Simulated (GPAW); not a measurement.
# Dielectric function and optical constants of Hf

Aim: the dielectric function of Hf, and the optical constants that follow from it.

Main program and level: GPAW 26.7.0; DFT, PBE, plane-wave PAW (GPAW data sets), scalar-relativistic, RPA, optical limit.

**1. Set-up**

Symmetry: P6_3/mmc, No. 194, hexagonal system. Conventional cell: a = 3.197 Å, b = 3.197 Å, c = 5.058 Å, α = 90.00°, β = 90.00°, γ = 120.00°. Nearest to Hf lie 12 Hf at 3.13 to 3.20 Å.

Structure file:

```cif
data_structure
_symmetry_space_group_name_H-M 'P 1'
_symmetry_Int_Tables_number 1
_cell_length_a 3.1967
_cell_length_b 3.1967
_cell_length_c 5.0578
_cell_angle_alpha 90.000
_cell_angle_beta 90.000
_cell_angle_gamma 120.000
_cell_volume 44.76
loop_
_atom_site_label
_atom_site_type_symbol
_atom_site_fract_x
_atom_site_fract_y
_atom_site_fract_z
_atom_site_occupancy
Hf1 Hf 0.66667 0.33333 0.75000 1
Hf2 Hf 0.33333 0.66667 0.25000 1
```

**2. Bands for the response**

At the fixed density, many empty bands are solved on the mesh of the response, since the spectrum sums over them.

This step: DFT, PBE, plane-wave PAW (GPAW data sets), scalar-relativistic, bands at fixed density (GPAW 26.7.0).

nscf.py

```python
from ase.dft.bandgap import bandgap
from gpaw import GPAW, FermiDirac

calc = GPAW('gs.gpw').fixed_density(kpts={'size': (18, 18, 9), 'gamma': True}, nbands=53, convergence={'bands': 47},
                                    occupations=FermiDirac(0.05), txt='nscf.txt')
print('gap (eV)', bandgap(calc, output=None)[0])
print('direct gap (eV)', bandgap(calc, direct=True, output=None)[0])
print('top band over the Fermi level (eV)', min(calc.get_eigenvalues(kpt=k)[46] for k in range(len(calc.get_ibz_k_points()))) - calc.get_fermi_level())
calc.write('full.gpw', mode='all')
```

Started as:

```console
OMP_NUM_THREADS=1 python nscf.py
```

Numbers of over 12 decimals in the logs are rounded to 6 here.

Output:

```text
Diagonalizing LCAO Hamiltonian
Converting LCAO to pw mode
convergence criteria:
- Maximum integral of absolute [eigenst]ate change: 4e-08 eV^2 / valence electron
maximum number of iterations: 150

SCF iterations
|iter     |      energy | eigst |  dens |
|iter:   1||             | +3.53 |       |
|iter:   2||             | +2.21 |       |
|iter:   3||             | +1.04 |       |
|iter:   4||             | -0.27 |       |
|iter:   5||             | -1.29 |       |
|iter:   6||             | -2.47 |       |
|iter:   7||             | -3.46 |       |
|iter:   8||             | -4.62 |       |
|iter:   9||             | -5.58 |       |
|iter:  10||             | -6.66 |       |
|iter:  11||             | -7.31 |       |
|iter:  12||             | -7.86c|       |
SCF steps: 12
  __  _  _
 | _ |_)|_||  |
 |__||  | ||/\| - 26.7.0

Versions:
  Python: 3.12.14
  ASE:    3.29.0
  Numpy:  2.5.5
  Scipy:  1.18.1
  Libxc:  7.0.0

Input parameters:
  mode=PW(ecut=500.0),
  convergence={'bands': 47},
  gpts=array([18, 18, 27]),
  kpts=MonkhorstPack(size=(18, 18, 9), gamma=True),
  maxiter=150,
  nbands=53,
  occupations=Occupations(name='fermi-dirac', width=0.05, fixmagmom=False),
  parallel={},
  xc=XC(name='PBE')

--- standard output ---
gap (eV) 0.0
direct gap (eV) 0.0
top band over the Fermi level (eV) 35.752758
```

It took 5.8 min on 1 thread of Intel Xeon at 2.70GHz, shared host; peak memory 0.49 GiB.

**3. Dielectric function, RPA**

Transitions between filled and empty bands, summed over the zone, give the optical response, so mesh, band count and broadening shape it.

The induced potential is part of this response.

This step: DFT, PBE, plane-wave PAW (GPAW data sets), scalar-relativistic, RPA, optical limit (GPAW 26.7.0).

df.py

```python
from gpaw.response.df import DielectricFunction

df = DielectricFunction('full.gpw', frequencies={'type': 'nonlinear', 'domega0': 0.03, 'omega2': 8},
                        ecut=50,
                        eta=0.15,
                        nbands=47,
                        rate=0.05,
                        txt='df.txt')
for direction in ['x', 'z']:
    df.get_dielectric_function(xc='RPA', direction=direction, filename=f'df_{direction}.csv')
```

Started as:

```console
OMP_NUM_THREADS=1 python df.py
```

Output:

```text
Using integrator: PointIntegrator
NonLinearFrequencyDescriptor(from 0.000 to 105.287 eV, 545 points)
Nonperiodic BCs:  [False False False]
Using integrator: PointIntegrator
NonLinearFrequencyDescriptor(from 0.000 to 105.287 eV, 545 points)
Nonperiodic BCs:  [False False False]
Using integrator: PointIntegrator

Calculating chi0 body with:
    Ground state adapter containing:
    Number of spins: 1
    Number of kpoints: 2916
    Number of irreducible kpoints: 293
    Number of completely occupied states: 10
    Number of partially occupied states: 14

    Linear response parametrization:
    q_c: [0.0, 0.0, 0.0]
    Number of frequency points: 545
    Planewave cutoff: 50.0
    Number of bands: 47
    Number of planewaves: 35
    Broadening (eta): 0.15

Integrating chi0 body.

Symmetries of q_c:
    Direct symmetries (Uq -> q): 12
    Indirect symmetries (TUq -> q): 0
In total 12 allowed symmetries.

293 groups of equivalent kpoints. 89.951989% reduction.

Integral kind: spectral function

Calculating chi0 optical extensions with:
    Ground state adapter containing:
    Number of spins: 1
    Number of kpoints: 2916
    Number of irreducible kpoints: 293
    Number of completely occupied states: 10
    Number of partially occupied states: 14

    Linear response parametrization:
    Number of frequency points: 545
    Planewave cutoff: 50.0
    Number of bands: 47
    Number of planewaves: 35
    Broadening (eta): 0.15
Integrating chi0 head and wings.

Symmetries of q_c:
    Direct symmetries (Uq -> q): 12
    Indirect symmetries (TUq -> q): 0
In total 12 allowed symmetries.

293 groups of equivalent kpoints. 89.951989% reduction.

Integral kind: spectral function wings

Calculating drude chi0 with:
    Number of frequency points:545
    Plasma frequency decay rate: 0.05 eV

    Ground state adapter containing:
    Number of spins: 1
    Number of kpoints: 2916
    Number of irreducible kpoints: 293
    Number of completely occupied states: 10
    Number of partially occupied states: 14

Symmetries of q_c:
    Direct symmetries (Uq -> q): 12
    Indirect symmetries (TUq -> q): 0
In total 12 allowed symmetries.

293 groups of equivalent kpoints. 89.951989% reduction.

Integral kind: intraband
Plasma frequency:
[[3.5 -0.j 0.  -0.j 0.  +0.j]
 [0.  -0.j 3.5 -0.j 0.  +0.j]
 [0.  +0.j 0.  +0.j 3.84+0.j]]
```

It took 87 s on 1 thread; peak memory 0.25 GiB.

The Im ε has structure finer than the step of the table below, so its rows give means over 0.5 eV, whole bins alone (the curve runs from 0.305 to 14.0 eV). Peaks (eV: height): E ∥ x 0.88: 26.8; E ∥ z 0.81: 49.8, 1.73: 34.2.

Sum at mesh points, not converged in k. Im ε against photon energy; means over each step:

| photon energy (eV) | E ∥ x | E ∥ z |
| --- | --- | --- |
| 1.0 | 25.7 | 41.6 |
| 1.5 | 22.9 | 30.5 |
| 2.0 | 20.0 | 28.8 |
| 2.5 | 18.5 | 15.5 |
| 3.0 | 15.3 | 13.6 |
| 3.5 | 10.7 | 11.6 |
| 4.0 | 8.61 | 9.57 |
| 4.5 | 7.44 | 6.61 |
| 5.0 | 6.41 | 6.09 |
| 5.5 | 6.34 | 6.02 |
| 6.0 | 5.74 | 5.60 |
| 6.5 | 4.76 | 4.50 |
| 7.0 | 4.21 | 4.01 |
| 7.5 | 3.42 | 2.93 |
| 8.0 | 3.51 | 2.18 |
| 8.5 | 3.27 | 2.04 |
| 9.0 | 3.50 | 2.62 |
| 9.5 | 4.79 | 5.07 |
| 10.0 | 4.32 | 4.39 |
| 10.5 | 2.47 | 2.57 |
| 11.0 | 1.72 | 2.11 |
| 11.5 | 1.20 | 1.30 |
| 12.0 | 1.03 | 1.13 |
| 12.5 | 0.905 | 0.796 |
| 13.0 | 0.868 | 0.641 |
| 13.5 | 0.821 | 0.608 |

Values under 1 per cm are given as 1; sum at mesh points, not converged in k. Absorption coefficient against photon energy:

| photon energy (eV) | E ∥ x (1/cm) | E ∥ z (1/cm) |
| --- | --- | --- |
| 0.492 | 2.4e5 | 2.1e5 |
| 1.010 | 3.0e5 | 4.4e5 |
| 1.486 | 4.5e5 | 5.0e5 |
| 1.985 | 5.5e5 | 8.8e5 |
| 2.508 | 7.5e5 | 8.1e5 |
| 3.018 | 9.3e5 | 9.5e5 |
| 3.510 | 9.2e5 | 1.0e6 |
| 3.980 | 9.9e5 | 1.1e6 |
| 4.516 | 9.6e5 | 1.0e6 |
| 4.981 | 1.0e6 | 1.0e6 |
| 5.515 | 1.1e6 | 1.1e6 |
| 6.021 | 1.2e6 | 1.3e6 |
| 6.494 | 1.2e6 | 1.2e6 |
| 6.985 | 1.3e6 | 1.3e6 |
| 7.496 | 1.1e6 | 1.3e6 |
| 8.026 | 1.2e6 | 1.1e6 |
| 8.516 | 1.2e6 | 9.2e5 |
| 9.023 | 1.2e6 | 8.4e5 |
| 9.483 | 1.6e6 | 1.5e6 |
| 10.026 | 2.0e6 | 2.0e6 |
| 10.519 | 1.8e6 | 1.8e6 |
| 11.029 | 1.8e6 | 1.9e6 |
| 11.479 | 1.6e6 | 1.6e6 |
| 12.023 | 1.5e6 | 1.6e6 |
| 12.504 | 1.4e6 | 1.5e6 |
| 13.000 | 1.3e6 | 1.3e6 |
| 13.512 | 1.3e6 | 1.2e6 |

Sum at mesh points, not converged in k. Im ε, E ∥ x against photon energy; read off at these points:

| photon energy (eV) | without local fields | with local fields |
| --- | --- | --- |
| 0.50 | 21.1 | 21.0 |
| 0.88 | 27.4 | 26.8 |
| 1.00 | 26.3 | 25.8 |
| 1.50 | 24.0 | 23.3 |
| 2.00 | 21.1 | 20.3 |
| 2.50 | 18.8 | 18.3 |
| 3.00 | 15.3 | 15.9 |
| 3.50 | 10.5 | 10.5 |
| 4.00 | 8.76 | 8.58 |
| 4.50 | 7.66 | 7.60 |
| 5.00 | 6.20 | 6.17 |
| 5.50 | 6.27 | 6.31 |
| 6.00 | 5.82 | 5.86 |
| 6.50 | 4.66 | 4.71 |
| 7.00 | 4.21 | 4.29 |
| 7.50 | 3.33 | 3.42 |
| 8.00 | 3.43 | 3.51 |
| 8.50 | 3.12 | 3.20 |
| 9.00 | 3.31 | 3.41 |
| 9.50 | 4.97 | 4.91 |
| 10.00 | 4.31 | 4.41 |
| 10.50 | 2.22 | 2.35 |
| 11.00 | 1.56 | 1.70 |
| 11.50 | 1.09 | 1.19 |
| 12.00 | 0.954 | 1.03 |
| 12.50 | 0.837 | 0.910 |
| 13.00 | 0.837 | 0.886 |
| 13.50 | 0.815 | 0.849 |

Sum at mesh points, not converged in k. The reflectivity at normal incidence by photon energy; read off at these points:

| photon energy (eV) | E ∥ x (%) | E ∥ z (%) |
| --- | --- | --- |
| 0.50 | 71.3 | 62.3 |
| 0.88 | 54.0 | 64.7 |
| 1.00 | 53.4 | 63.4 |
| 1.50 | 52.8 | 56.5 |
| 2.00 | 50.1 | 64.7 |
| 2.10 | 51.0 | 65.5 |
| 2.50 | 51.3 | 56.5 |
| 3.00 | 53.2 | 56.3 |
| 3.10 | 53.8 | 54.2 |
| 3.50 | 49.1 | 51.9 |
| 4.00 | 48.0 | 52.1 |
| 4.50 | 40.8 | 49.6 |
| 5.00 | 40.1 | 42.4 |
| 5.50 | 38.9 | 41.7 |
| 6.00 | 40.5 | 44.8 |
| 6.12 | 41.3 | 46.0 |
| 6.50 | 38.1 | 42.3 |
| 7.00 | 39.6 | 44.4 |
| 7.50 | 33.0 | 46.2 |
| 8.00 | 29.6 | 36.3 |
| 8.50 | 29.9 | 23.6 |
| 9.00 | 25.0 | 15.0 |
| 9.50 | 32.7 | 29.8 |
| 10.00 | 45.7 | 45.5 |
| 10.50 | 53.7 | 49.7 |
| 11.00 | 56.1 | 52.5 |
| 11.25 | 57.1 | 58.2 |
| 11.50 | 55.4 | 55.4 |
| 12.00 | 51.0 | 53.7 |
| 12.50 | 48.1 | 58.9 |
| 12.59 | 47.8 | 59.3 |
| 13.00 | 41.0 | 52.3 |
| 13.50 | 40.9 | 47.6 |
| 13.77 | 46.2 | 47.6 |

Sum at mesh points, not converged in k. The loss function −Im 1/ε at q → 0 by energy loss; read off at these points:

| energy loss (eV) | E ∥ x | E ∥ z |
| --- | --- | --- |
| 0.50 | 0.0305 | 0.0294 |
| 1.00 | 0.0332 | 0.0236 |
| 1.50 | 0.0403 | 0.0303 |
| 2.00 | 0.0452 | 0.0309 |
| 2.50 | 0.0545 | 0.0608 |
| 3.00 | 0.0614 | 0.0639 |
| 3.50 | 0.0892 | 0.0772 |
| 4.00 | 0.105 | 0.0882 |
| 4.50 | 0.129 | 0.122 |
| 5.00 | 0.154 | 0.149 |
| 5.50 | 0.154 | 0.155 |
| 6.00 | 0.159 | 0.147 |
| 6.50 | 0.195 | 0.186 |
| 7.00 | 0.203 | 0.186 |
| 7.50 | 0.273 | 0.216 |
| 8.00 | 0.279 | 0.355 |
| 8.50 | 0.301 | 0.487 |
| 8.58 | 0.316 | 0.491 |
| 8.64 | 0.321 | 0.486 |
| 9.00 | 0.293 | 0.344 |
| 9.50 | 0.202 | 0.181 |
| 10.00 | 0.171 | 0.170 |
| 10.50 | 0.193 | 0.219 |
| 11.00 | 0.216 | 0.210 |
| 11.50 | 0.285 | 0.272 |
| 12.00 | 0.385 | 0.316 |
| 12.50 | 0.485 | 0.336 |
| 13.00 | 0.654 | 0.551 |
| 13.50 | 0.683 | 0.715 |

From ε follow the optical constants at some laser and lamp lines:

| wavelength (nm) | n x | k x | R (%) x | 1/α x | n z | k z | R (%) z | 1/α z |
| --- | --- | --- | --- | --- | --- | --- | --- | --- |
| 1550 | 4.54 | 2.820 | 53.0 | 44 nm | 5.80 | 4.248 | 63.9 | 29 nm |
| 1064 | 4.29 | 2.941 | 53.2 | 29 nm | 4.21 | 4.077 | 61.5 | 21 nm |
| 633 | 3.69 | 2.695 | 49.6 | 19 nm | 3.68 | 4.352 | 64.0 | 12 nm |
| 450 | 2.87 | 2.957 | 51.6 | 12 nm | 2.54 | 2.939 | 52.0 | 12 nm |
| 405 | 2.49 | 3.057 | 53.7 | 11 nm | 2.07 | 3.022 | 55.4 | 11 nm |
| 365 | 2.08 | 2.701 | 50.4 | 11 nm | 2.22 | 2.774 | 50.8 | 10 nm |
| 248 | 1.57 | 1.970 | 40.1 | 10 nm | 1.50 | 2.041 | 42.4 | 9.7 nm |

A polished face would reflect 57 % of daylight and look light grey (CIE x = 0.320, y = 0.339 under D65).

**4. Results**

In words: At this level (PBE, RPA) Hf is a metal. The mesh is too coarse to trust the carriers' weight, the reflectivity or the colour to better than tens of per cent. A polished face would reflect 57 % of daylight and look light grey (CIE x = 0.320, y = 0.339 under D65). The carriers' damping of 0.05 eV is typed, not computed; it shapes the response at the lowest energies. Spin-orbit coupling is left out although heavy atoms are present. In this version of GPAW the matrix elements of the optical limit are incomplete, which can lower ε − 1 by up to a tenth where first-row anions or d states rule, and shift it by more in d metals. GPAW's carrier term has the form −ωp²/(ω + i·rate)², which damps like twice the rate and fails at low energy, so the curves leave the lowest energies out. The sum runs over mesh points 0.14 Å⁻¹ apart with no interpolation, so peaks are partly noise of the mesh, and the Drude plasma energy, a sum over the Fermi surface, isn't converged.

[Machine, clock and banner lines and Python warnings are left out of the logs.]

[Logs are printed without paths, hosts, clocks, repeated set-up lines and the standing remarks that a program may print on its own settings, such as how far it seeks lower states.]

[Hosts, paths, dates, database ids (printed as entryN), source tags and the programs' standing remarks are cut or masked in the printed files.]
